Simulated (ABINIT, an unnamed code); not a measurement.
# Al3BC (P6_3/mmc): bands and cutoff in G0W0 with ABINIT

Aim: raise bands and screening cutoff together for Al3BC (P6_3/mmc) and follow gap and time.

Program: ABINIT 10.8.3. Level of theory: PBEsol and many-body steps on it, plane waves. Results are calculated unless marked as measured.

Report form: the programs' logs are mostly left out.

## (1) Set-up

The structure is hexagonal, space group P6_3/mmc (No. 194). The conventional cell has a = 3.481 Å, b = 3.481 Å, c = 11.468 Å, α = 90.00°, β = 90.00°, γ = 120.00°. Al has 1 C at 2.00 Å and 3 B at 2.19 Å nearest. Al has 3 C at 2.01 Å nearest. Nearest to B lie 6 Al at 2.19 Å. Nearest to C lie 5 Al at 2.00 to 2.01 Å. Farther neighbours are not listed.

The cell and positions are those that the Materials Project relaxed with its own functionals (PBE, PBE+U or r2SCAN), kept fixed.

## (2) Empty states on the mesh, 3×3×1 mesh, 231 bands

This step: ABINIT 10.8.3; DFT, PBEsol, plane waves, norm-conserving pseudopotentials.

The sums over transitions need many empty states on a uniform mesh; this step solves for them.

run.abi

```
acell 3*1.0 Angstrom
rprim 
  3.481176662135 0.000000000017 0.000000000000
  -1.740588331082 3.014787424462 0.000000000000
  0.000000000000 0.000000000000 11.468372060000
ntypat 3
znucl 13 5 6
natom 10
typat 1 1 1 1 1 1 2 2 3 3
xred 
  0.666666666667 0.333333333333 0.924244960000
  0.333333333333 0.666666666667 0.075755040000
  0.333333333333 0.666666666667 0.424244960000
  0.666666666667 0.333333333333 0.575755040000
  0.000000000000 0.000000000000 0.750000000000
  0.000000000000 0.000000000000 0.250000000000
  0.000000000000 0.000000000000 0.000000000000
  0.000000000000 0.000000000000 0.500000000000
  0.333333333333 0.666666666667 0.250000000000
  0.666666666667 0.333333333333 0.750000000000
pp_dirpath "pseudos"
pseudos "Al.upf, B.upf, C.upf"
ecut 37
ngkpt 3 3 1
nshiftk 1
shiftk 0 0 0
kptopt 1
chksymbreak 0
iscf -2
irdden 1
istwfk *1
nband 231
nbdbuf 20
tolwfr 1e-09
nstep 60
prtvol 0
indata_prefix "in"
outdata_prefix "out"
tmpdata_prefix "tmp"
```

Started as:

```sh
OMP_NUM_THREADS=1 mpirun -n 4 abinit run.abi > log
```

Wall time 2 min (4 MPI ranks of Arm Neoverse V1, shared host); peak memory 0.5 GiB; 8.1 min of CPU time.

This step gave:

```
gap                                                           : 1.055 eV
k of the valence top                                          : 0, 0, 0
k of the conduction bottom                                    : 0.3333, 0, 0
least direct gap                                              : 1.610 eV
k points computed                                             : 3
lowest point of the top converged band, above the valence top : 64.3884 eV
```

On this mesh the gap is 1.055 eV.

The density comes from a self-consistent run that is not shown.

## (3) Screening, 3×3×1 mesh, 40 bands, screening to 62.6 eV

The RPA dielectric matrix is built and inverted for each q.

This step: RPA screening on PBEsol, plane waves, norm-conserving pseudopotentials.

Edit run.abi of step 2 so:

```diff
@@ -28,10 +28,11 @@
 chksymbreak 0
-iscf -2
-irdden 1
 istwfk *1
-nband 231
-nbdbuf 20
-tolwfr 1e-09
-nstep 60
-prtvol 0
+occopt 1
+irdwfk 1
+optdriver 3
+nband 40
+ecuteps 2.3
+inclvkb 2
+awtr 1
+symchi 1
 indata_prefix "in"
```

Elapsed: 9.2 s, on 4 MPI ranks; peak memory 0.91 GiB.

This step gave:

```
ε∞ with local fields, on this mesh, along the program's q direction : 18.07
the same without local fields                                       : 19.74
plasma frequency                                                    : 19.15 eV
plane waves in the screening matrix                                 : 135
```

Local fields lower ε∞ by 8 %. On a Γ-centred mesh this coarse the value itself is usually too large, while a short band sum pulls it down.

## (4) 40 bands, 62.6 eV

The self-energy is evaluated for the states that the input lists, and the levels follow from it, in one-shot runs by the linearised quasiparticle equation.

This step: G0W0 on PBEsol, plane waves, norm-conserving pseudopotentials.

Edit run.abi of step 3 so:

```diff
@@ -31,8 +31,17 @@
 irdwfk 1
-optdriver 3
+optdriver 4
 nband 40
+gwcalctyp 0
+ecutsigx 37
+symsigma 1
+nkptgw 2
+kptgw 
+  0.0000000000 0.0000000000 0.0000000000
+  0.3333333333 0.0000000000 0.0000000000
+bdgw 
+  15 18
+  15 18
 ecuteps 2.3
-inclvkb 2
-awtr 1
-symchi 1
+irdscr 1
+ppmodel 1
 indata_prefix "in"
```

Run time: 6 s. Hardware: 4 MPI ranks; peak memory 0.29 GiB; 24 s of CPU time.

Numbers from this step:

```
G0W0 gap on the points computed              : 1.401 eV
starting gap on the mesh                     : 1.055 eV
k of the valence top                         : 0, 0, 0
k of the conduction bottom                   : 0.3333, 0, 0
Z at the valence top                         : 0.785
Z at the conduction bottom                   : 0.809
least direct G0W0 gap on the computed points : 2.003 eV
```

The gap on the mesh goes from 1.05 eV to 1.40 eV, a correction of +0.35 eV.

## (5) Screening, 3×3×1 mesh, 95 bands, screening to 114.3 eV

This step: RPA screening on PBEsol, plane waves, norm-conserving pseudopotentials.

Edit run.abi of step 4 so:

```diff
@@ -31,17 +31,8 @@
 irdwfk 1
-optdriver 4
-nband 40
-gwcalctyp 0
-ecutsigx 37
-symsigma 1
-nkptgw 2
-kptgw 
-  0.0000000000 0.0000000000 0.0000000000
-  0.3333333333 0.0000000000 0.0000000000
-bdgw 
-  15 18
-  15 18
-ecuteps 2.3
-irdscr 1
-ppmodel 1
+optdriver 3
+nband 95
+ecuteps 4.2
+inclvkb 2
+awtr 1
+symchi 1
 indata_prefix "in"
```

Elapsed: 19 s, on 4 MPI ranks; peak memory 1 GiB.

This step gave:

```
ε∞ with local fields, on this mesh, along the program's q direction : 17.89
the same without local fields                                       : 19.80
plasma frequency                                                    : 19.15 eV
plane waves in the screening matrix                                 : 301
```

## (6) 95 bands, 114.3 eV

This step: G0W0 on PBEsol, plane waves, norm-conserving pseudopotentials.

Edit run.abi of step 5 so:

```diff
@@ -31,8 +31,17 @@
 irdwfk 1
-optdriver 3
+optdriver 4
 nband 95
+gwcalctyp 0
+ecutsigx 37
+symsigma 1
+nkptgw 2
+kptgw 
+  0.0000000000 0.0000000000 0.0000000000
+  0.3333333333 0.0000000000 0.0000000000
+bdgw 
+  15 18
+  15 18
 ecuteps 4.2
-inclvkb 2
-awtr 1
-symchi 1
+irdscr 1
+ppmodel 1
 indata_prefix "in"
```

It took 9.6 s on 4 MPI ranks; peak memory 0.75 GiB; 38 s of CPU time.

This step gave:

| Property | Result |
| --- | --- |
| G0W0 gap on the points computed | 1.395 eV |
| starting gap on the mesh | 1.055 eV |
| k of the valence top | 0, 0, 0 |
| k of the conduction bottom | 0.3333, 0, 0 |
| Z at the valence top | 0.775 |
| Z at the conduction bottom | 0.796 |
| least direct G0W0 gap on the computed points | 2.023 eV |

Against G0W0 in ABINIT (3×3×1 mesh, 40 bands, screening to 62.6 eV, Godby-Needs plasmon pole), the gap moves by −0.006 eV.

## (7) Screening, 3×3×1 mesh, 211 bands, screening to 176.9 eV

This step: RPA screening on PBEsol, plane waves, norm-conserving pseudopotentials.

Edit run.abi of step 6 so:

```diff
@@ -31,17 +31,8 @@
 irdwfk 1
-optdriver 4
-nband 95
-gwcalctyp 0
-ecutsigx 37
-symsigma 1
-nkptgw 2
-kptgw 
-  0.0000000000 0.0000000000 0.0000000000
-  0.3333333333 0.0000000000 0.0000000000
-bdgw 
-  15 18
-  15 18
-ecuteps 4.2
-irdscr 1
-ppmodel 1
+optdriver 3
+nband 211
+ecuteps 6.5
+inclvkb 2
+awtr 1
+symchi 1
 indata_prefix "in"
```

Run time: 50 s. Hardware: 4 MPI ranks; peak memory 1.4 GiB; 3.4 min of CPU time.

This step gave:

| Property | Result |
| --- | --- |
| ε∞ with local fields, on this mesh, along the program's q direction | 17.91 |
| the same without local fields | 19.81 |
| plasma frequency | 19.15 eV |
| plane waves in the screening matrix | 637 |

## (8) 211 bands, 176.9 eV

This step: G0W0 on PBEsol, plane waves, norm-conserving pseudopotentials.

Edit run.abi of step 7 so:

```diff
@@ -31,8 +31,17 @@
 irdwfk 1
-optdriver 3
+optdriver 4
 nband 211
+gwcalctyp 0
+ecutsigx 37
+symsigma 1
+nkptgw 2
+kptgw 
+  0.0000000000 0.0000000000 0.0000000000
+  0.3333333333 0.0000000000 0.0000000000
+bdgw 
+  15 18
+  15 18
 ecuteps 6.5
-inclvkb 2
-awtr 1
-symchi 1
+irdscr 1
+ppmodel 1
 indata_prefix "in"
```

It took 42 s on 4 MPI ranks; peak memory 1.4 GiB.

This step gave:

* G0W0 gap on the points computed: 1.491 eV
* starting gap on the mesh: 1.055 eV
* k of the valence top: 0, 0, 0
* k of the conduction bottom: 0.3333, 0, 0
* least direct G0W0 gap on the computed points: 2.108 eV

Against G0W0 in ABINIT (3×3×1 mesh, 95 bands, screening to 114.3 eV, Godby-Needs plasmon pole), the gap moves by +0.096 eV.

## (9) Side by side

Times are wall times on 4 MPI ranks of Arm Neoverse V1, shared host, good to a factor of about two. A run's time includes the screening step that it read.

| run | mesh | bands | screening cutoff (eV) | DFT gap (eV) | gap on the mesh (eV) | direct (eV) | ε∞ used | time |
| --- | --- | --- | --- | --- | --- | --- | --- | --- |
| 40 bands, 62.6 eV | 3×3×1 | 40 | 62.6 | 1.055 | 1.401 | 2.003 | 18.07 | 15 s |
| 95 bands, 114.3 eV | 3×3×1 | 95 | 114.3 | 1.055 | 1.395 | 2.023 | 17.89 | 28 s |
| 211 bands, 176.9 eV | 3×3×1 | 211 | 176.9 | 1.055 | 1.491 | 2.108 | 17.91 | 93 s |

## (10) Results

* 40 bands, 62.6 eV: 1.401 eV
* 95 bands, 114.3 eV: 1.395 eV
* 211 bands, 176.9 eV: 1.491 eV
* known limits: not at the basis limit; coarse k mesh

**Reading.** From the first rung to the last the gap moves by +0.09 eV for 6.1 times the time. The gap turns back along the series, so no limit is drawn from it. In the G0W0 runs levels were corrected at 2 k points alone, so a gap called «on the mesh» is the least over those, and an edge elsewhere would be missed. A denser mesh or path gives a starting gap of 0.37 eV: the GW mesh misses a band edge, so its gaps are not the fundamental one. The 3×3×1 mesh is coarse for this cell, which bears on the long-range parts of exchange and screening.

[Paths, hosts, dates, memory and timing lines, banners, echoed tables and standing remarks are left out of the program output.]

[Logs are printed without paths, hosts, clocks, repeated set-up lines and the standing remarks that a program may print on its own settings, such as how far it seeks lower states.]

[Runs of the session that timed out or met a known fault of the program may be left out.]

[Hosts, paths, dates, database ids (printed as entryN), source tags and the programs' standing remarks are cut or masked in the printed files.]

[G0W0 gaps are taken among the corrected bands and points alone; a level outside them can change the order at an edge.]

[Where the unnamed code stands beside ABINIT at settings called matched, ABINIT's density can come from a denser mesh and the files from another edition; pairs whose starting gaps differed by over 0.03 eV were left out, so agreement reads better than it is.]
